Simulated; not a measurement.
# Charge state +2 of V_O-Zn_Al in Al2O3 (R-3c), part 2 of 2

Wanted: the geometry of V_O-Zn_Al at charge +2 in Al2O3 (R-3c), and the states that it brings. We take a cell of 80 host atoms with 1 site emptied and Zn put on another atom's site.

Plane-wave PAW DFT, PBEsol; relaxation and single points of a defect supercell at fixed charge in a uniform background.

So far: Set-up; Geometry, PBEsol.

## (2) Geometry, PBEsol (continued)

Level of this step: plane-wave PAW DFT, PBEsol; relaxation of all atoms of a defect supercell at fixed charge in a uniform background; PAW set soft_1.

Step by step:

```
step  energy less that of the first step (eV)  largest force component (eV/Å)
   1                                   0.0000                          3.1249
   2                                  -2.6436                          1.7650
   3                                  -3.9063                          0.5519
   4                                  -3.9927                          0.1343
   5                                  -4.0015                          0.0560
   6                                  -4.0030                          0.0227
   7                                  -4.0035                          0.0086
```

The atoms that moved most (Å, from the sites as typed, ahead of the random displacement, the mean shift of all atoms taken out):

```
atom      dx      dy      dz  length
Al41   0.099   0.216   0.143   0.277
Al52   0.072  -0.131  -0.120   0.192
Al53   0.076  -0.109   0.121   0.180
 O25  -0.077  -0.051  -0.113   0.146
 O16   0.003   0.107  -0.018   0.109
 O79  -0.094   0.046   0.016   0.106
 O56   0.029   0.059  -0.077   0.101
  O7   0.065   0.045   0.063   0.101
```

The largest force component ends at 0.0086 eV/Å, within the tolerance of 0.02 eV/Å. The energy fell by 4.00 eV, counted from the randomly displaced start.

The atoms nearest to the centre after the run:

```
atom  distance (Å)
 Zn2         1.033
 O18         2.144
 O47         2.213
 O26         2.312
 O20         2.318
Al52         2.410
 O16         2.641
Al41         2.726
```

## (3) Single point on the relaxed structure

The relaxed structure is kept and the sampling changed to a 2×2×2 shifted mesh. This run also reports how far each state near the gap is spread, and the spin density at the nuclei.

The sampling is now a 2×2×2 shifted mesh.

Contents of qp2_M1.point/input.yaml:

```yaml
crystal:
  checkpoint: "../qp2_M1.relax_smeared.run"
  host: checkpoint
total_charge: 2
basis:
  ecutwfc: 420
  xc_grid: 2
hamiltonian:
  xc: pbesol
  pseudopotentials: { kind: paw, paw: { folder: soft_1 }, xc_functional: pbe }
kpoints:
  mp_grid: { grid: [2, 2, 2], shift: [0.5, 0.5, 0.5] }
magnetization:
  spin_polarized: true
  initial_magnetization: 1
  spin_locking: { lock_magnetization: hard }
scf:
  occupations: { method: fermi_dirac, width: 0.01 }
  max_iter: 60
output:
  forces: true
  eigenvalues: true
  charged_corrections:
    epsilon: [3.29, 3.29, 3.26]
    static_epsilon: [9.66, 9.66, 11.75]
    defect_position: [0.525512, 0.35197, 0.449054]
  eigenstates: { localisation: true }
  populations: true
  efg: {}
checkpoint:
  read: "../qp2_M1.relax_smeared.run"
  write: "../qp2_M1.point.run"
  compress: false
  write_wavefunctions: false
  write_every: 100000
```

The run is started by

```bash
$ dft run input.yaml --threads 4 --pin off --max-ram 7536MiB --backend cpu --events-out ev --progress --plain --runs-dir out
```

Numbers of over 12 decimals in the logs are rounded to 6 here.

The program printed:

```text
[...]
crystal.checkpoint: the structure is that of <dir>, a `relax` run, at its step 7: its result, under pbesol at a charge of 2 e; 79 atoms read, 0 with a starting moment; crystal.structure_sha256 for this input is
[...]
Crystal: 79 atoms, lattice volume = 684.717 Å³
Basis set: ecut = 420 eV, 13355 PW (Γ), exchange–correlation on 144×144×144 points (8 copies of the dense FFT grid, shifted against one another)
Bands: 272, of which v1, the nominal top of the filled ones, is band 193 counted from 1 (192 counted from 0)
Symmetry: 1 space group operations
[...]
k-points: 4 of 8 (time reversal used)
[...]
Stability of the state it starts from, as read at its close in the collinear treatment: not read negative (Ritz values of 1 − χ₀K, real part plus size of imaginary part, from 1.0 to 1.3, by its mixing steps under no symmetry); [...]
Starting moments: Σ|m| = 1 μB on 79 of 79 sites; this step starts from the density that it was given
[...]
iter 1 solved again at ethr=9.44e-7 eV; its pass at ethr=3.10e-3 eV (dr2=3.63e-3 eV) is discarded
[...]
SCF iter   9: F=-46037.723066 eV  HF=-46037.723066 eV  |F-HF|=8.09e-9  |Δ(HF+E_count)|=   1.37e-8  Δρ=9.73e-7 (↑6.43e-7 ↓9.73e-7)  dr2=1.42e-8  dr2_m=6.27e-10  M=1.000 μB ∫|m|=1.114 μB  ethr=8.08e-12  ⟨swp⟩=3.0  Hψ=4898  notcnv=0
SCF 1 converged in 9 iterations: F = -46037.723066 eV  dr2 = 1.42e-8
[...]
SCF converged after 9 iterations
[...]
Magnetization: 1.0000 μB (193.0000 up, 192.0000 down)
Absolute magnetization: 1.1132 μB (∫|ρ↑−ρ↓|, with the PAW one-centre terms)
[...]
Per-site moments (μB) at R_I (Å): [(-0.000572518, 0.763237), (0.142598, 0.783950), (-9.46297262406666e-5, 0.763312), [... 76 left out ...]
Free energy (F): -46037.723066 eV
[...]
Internal energy: -46037.723060 eV  (E = F + TS)
E sigma→0 (E₀):  -46037.723063 eV
Entropy (-TS):   -0.000006 eV (-0.000 meV/atom)
Fermi energy:    7.606441 (↑ 9.262331, ↓ 7.605844) eV
[...]
--- Forces (eV/Å), atoms counted from 1 ---
  atom   1  Al    -0.01080583    -0.00190392    -0.00834193
  atom   2  Zn     0.01170919    -0.00071425     0.01586386
  [... 13 atoms left out ...]
  atom  16  O      0.00116006     0.00011870    -0.00269486
  [... 1 atom left out ...]
  atom  18  O      0.00340289     0.00311290     0.00142449
  [... 1 atom left out ...]
  atom  20  O      0.01055036     0.02453575    -0.00365825
  [... 5 atoms left out ...]
  atom  26  O      0.01961093    -0.02925351    -0.01575733
  [... 14 atoms left out ...]
  atom  41  Al    -0.01371732    -0.02951163    -0.00432278
  [... 5 atoms left out ...]
  atom  47  O     -0.00884265     0.02600029     0.01148593
  [... 4 atoms left out ...]
  atom  52  Al    -0.00528373     0.02045817     0.03167261
  atom  53  Al    -0.00500210     0.00549159    -0.01190194
  [... 2 atoms left out ...]
  atom  56  O     -0.01598214    -0.02161703     0.01445172
  [... 23 atoms left out ...]
  max |Σ_I F_I| component: 1.53e-5 eV/Å
--- PAW observables at the nuclei: V_zz in 10²¹ V/m², potentials from the cell's mean, atoms counted from 1 ---
  [... 2 lines on atoms farther from the defect left out ...]
  atom   2  Zn V_zz =    +3.426277   η = 0.4249   by run symmetry: allowed
            electrostatic potential = -3944.079638 V   contact ρ = 169683.444439 e/Å³   contact ρ_s (e/Å³): all electrons -1.305054, valence -1.015431
  [... 26 lines on atoms farther from the defect left out ...]
  atom  16  O  V_zz =    -4.457585   η = 0.4019   by run symmetry: allowed
[...]
atom  18  O  V_zz =    -6.463481   η = 0.9199   by run symmetry: allowed
[...]
atom  20  O  V_zz =    +7.456736   η = 0.6457   by run symmetry: allowed
[...]
atom  26  O  V_zz =    +7.094160   η = 0.6544   by run symmetry: allowed
[...]
atom  41  Al V_zz =    +2.967189   η = 0.1978   by run symmetry: allowed
[...]
atom  47  O  V_zz =    +5.650900   η = 0.6320   by run symmetry: allowed
[...]
atom  52  Al V_zz =    +1.721985   η = 0.5985   by run symmetry: allowed
[...]
atom  53  Al V_zz =    +1.919957   η = 0.4453   by run symmetry: allowed
[...]
atom  56  O  V_zz =    -3.017129   η = 0.8154   by run symmetry: allowed
[...]
F Makov-Payne    = n/a  (the rows are of the electrons' constant alone; dft place-levels tells what screens the charge)
[...]
--- Band table (eV; the first three rows and the last of 8) ---
[...]
[... further k-points left out ...]
--- Löwdin populations: 79 sites ---
  site symbol       q [e]    m [muB]
     0     Al      1.7609    -0.0039
     1     Zn     10.3659     0.0842
  [... 13 atoms left out ...]
    15      O      6.7510     0.0000
  [... 1 atom left out ...]
    17      O      6.7557     0.1580
  [... 1 atom left out ...]
    19      O      6.7756     0.1793
  [... 5 atoms left out ...]
    25      O      6.7830     0.1620
  [... 14 atoms left out ...]
    40     Al      1.7246    -0.0011
  [... 5 atoms left out ...]
    46      O      6.7592     0.1703
  [... 4 atoms left out ...]
    51     Al      1.7345    -0.0037
    52     Al      1.7144    -0.0005
  [... 2 atoms left out ...]
    55      O      6.7629     0.0069
  [... 23 atoms left out ...]
  spilling = 0.007789 (of n_electrons = 385.000000)
```

The job ended after 2.5 min (4 threads of Arm Neoverse V1, shared host; peak memory 4 GiB; 9.8 min of CPU time).

The column dr2 measures how far the density is from self-consistency, as an energy; F and HF (Harris–Foulkes) agree once it is small.

Under PBEsol at a 2×2×2 shifted mesh the largest force component on this structure is 0.06 eV/Å.

States next to the filling edge at the first k-point, on the run's own zero (eigenstates.tsv). The participation number counts the atoms that a state is spread over, of 79; bands count from 0.

```
spin  band  energy (eV)  occupation  participation  largest share on  share
down   186        7.198        1.00           32.1               O28   0.08
down   187        7.236        1.00           29.6               O35   0.09
down   188        7.255        1.00           30.2               O69   0.07
down   189        7.333        1.00           33.8               O25   0.07
down   190        7.402        1.00           43.3               O27   0.04
down   191        7.510        1.00            8.6               O25   0.29
down   192        7.746        0.00           10.2               Zn2   0.14
down   193       11.059        0.00           11.4               Zn2   0.20
down   194       14.021        0.00           74.1               Zn2   0.03
down   195       14.728        0.00           10.6               Zn2   0.21
down   196       15.255        0.00           26.4              Al52   0.10
  up   187        7.215        1.00           31.7               O27   0.08
  up   188        7.233        1.00           30.1               O66   0.07
  up   189        7.293        1.00           34.0               O25   0.07
  up   190        7.378        1.00           43.9               O27   0.04
  up   191        7.422        1.00           26.6               O20   0.08
  up   192        7.486        1.00            9.9               O25   0.26
  up   193       11.031        0.00           11.1               Zn2   0.20
  up   194       14.010        0.00           73.8               Zn2   0.03
  up   195       14.683        0.00           10.3               Zn2   0.22
  up   196       15.238        0.00           25.7              Al52   0.11
  up   197       15.337        0.00           33.4              Al41   0.09
```

Under PBEsol at the first k-point of a 2×2×2 shifted mesh, the highest filled state is spin down, spread over 9 of 79 atoms, and the lowest empty one, 0.24 eV above it, is spin down, spread over 10 of 79 atoms.

Valence electrons by atom (Löwdin), nearest atoms first, with the excess over far atoms of the same element, which can also hold differences between inequivalent host sites (the log counts sites from 0):

```
atom  distance from the centre (Å)  electrons  excess
 Zn2                          1.03     10.366       -
 O18                          2.14      6.756  -0.007
 O47                          2.21      6.759  -0.004
 O26                          2.31      6.783   0.020
 O20                          2.32      6.776   0.013
Al52                          2.41      1.735   0.007
 O16                          2.64      6.751  -0.012
Al41                          2.73      1.725  -0.003
```

The largest moments in the atoms' spheres: Zn2 0.14, O20 0.14, O47 0.14, O26 0.13, O18 0.13, O40 0.03 μB.

Contact couplings A = (2/3) μ0 ge μB gN μN ρs / (2S h), for each element's most abundant magnetic isotope:

```
atom  isotope  distance from the centre (Å)  contact spin density (e/Å³)  A (MHz)
 Zn2     67Zn                          1.03                        -1.31    -54.2
 O47      17O                          2.21                        0.190    -17.1
 O18      17O                          2.14                        0.187    -16.8
 O26      17O                          2.31                        0.164    -14.8
 O20      17O                          2.32                        0.145    -13.1
Al62     27Al                          3.09                      -0.0512     -8.9
Al11     27Al                          3.08                      -0.0312     -5.4
Al14     27Al                          3.86                      -0.0312     -5.4
 Al1     27Al                          3.21                      -0.0282     -4.9
Al34     27Al                          3.91                      -0.0261     -4.5
```

From the caveats of place-levels on the PBEsol run of this state at a 2×2×2 shifted mesh, each cut to its opening words:

- charge +2 (1 μB): it parts from the run at its places by a charge that spreads by about 1.4 Å along one vector (1.4 Å or more is wide), by its potential at epsilon [3.29, 3.29, [...]
- charge +2 (1 μB): a band-filling correction moves a carrier to the host's band edge, which changes its energy by -0.195 eV
- charge +2 (1 μB): its displacements don't fall off away from the defect: farther atoms stand 0.03 Å off the host's places

## (4) Summary of results

```yaml
charge: +2
total_moment: 1.00 μB, locked in the input
energy_gained_in_the_first_finished_relaxation_of_this_state_as_set_up: 4.00 eV, from the randomly displaced start
largest_displacement_from_the_ideal_sites: 0.28 Å
atoms_nearest_to_the_centre: Zn 1.03, O 2.14, O 2.21, O 2.31, O 2.32, Al 2.41 Å
highest_filled_state_at_the_first_k_point: spin down, spread over 9 of 79 atoms
lowest_empty_state_at_the_first_k_point: 0.24 eV above it, spin down, spread over 10 of 79 atoms
largest_moment_in_an_atom_s_sphere: 0.14 μB on Zn2; 2 others come within a tenth of that
```

What this shows: At charge +2 the cell relaxes by 4.00 eV from its start (a figure that depends in part on that start) in its first finished relaxation; after the last one (PBEsol) atoms stand up to 0.28 Å from the ideal sites; at the first k-point the highest filled state is spread over 9 of 79 atoms and the lowest empty one lies 0.24 eV above it. place-levels (PBEsol) holds charge +2 at 1 μB, and puts (+2/+1) at 0.00 eV (with band filling) above the valence top, with a gap of 6.04 eV. The energy fell by 4.003 eV from the randomly displaced start; against the sites as typed, Al41 ends farthest off, by 0.28 Å, once the mean shift is taken out. Against a neutral run at the same places, place-levels reads the difference in charge as wide (1.41 Å where it is widest against the cell, wide from 1.36 Å); the carrier so read can be that of either run. Under PBEsol at a 2×2×2 shifted mesh, the place-levels run that reads this state adds a band-filling term of -0.19 eV, which it does where it finds carriers beyond a band edge of the host. Under PBEsol the spin or a carrier reads as spread out; as far as it is, those hyperfine couplings shrink as the cell grows and aren't those of a centre alone. Fixed occupations did not converge here, and a width of 0.01 eV did. What this leaves open: PBEsol makes the gap too small and tends to spread out bound carriers.

[Logs are printed without paths, hosts, clocks, repeated set-up lines and the standing remarks that a program may print on its own settings, such as how far it seeks lower states.]

[Hosts, paths, dates, database ids (printed as entryN), source tags and the programs' standing remarks are cut or masked in the printed files.]

[A defect's name tells the site on which it was built; relaxed atoms can leave that site.]

[For some hosts the program warned that the k-mesh of the response run may be too coarse for force constants and the static dielectric constant; such warnings are not shown here.]
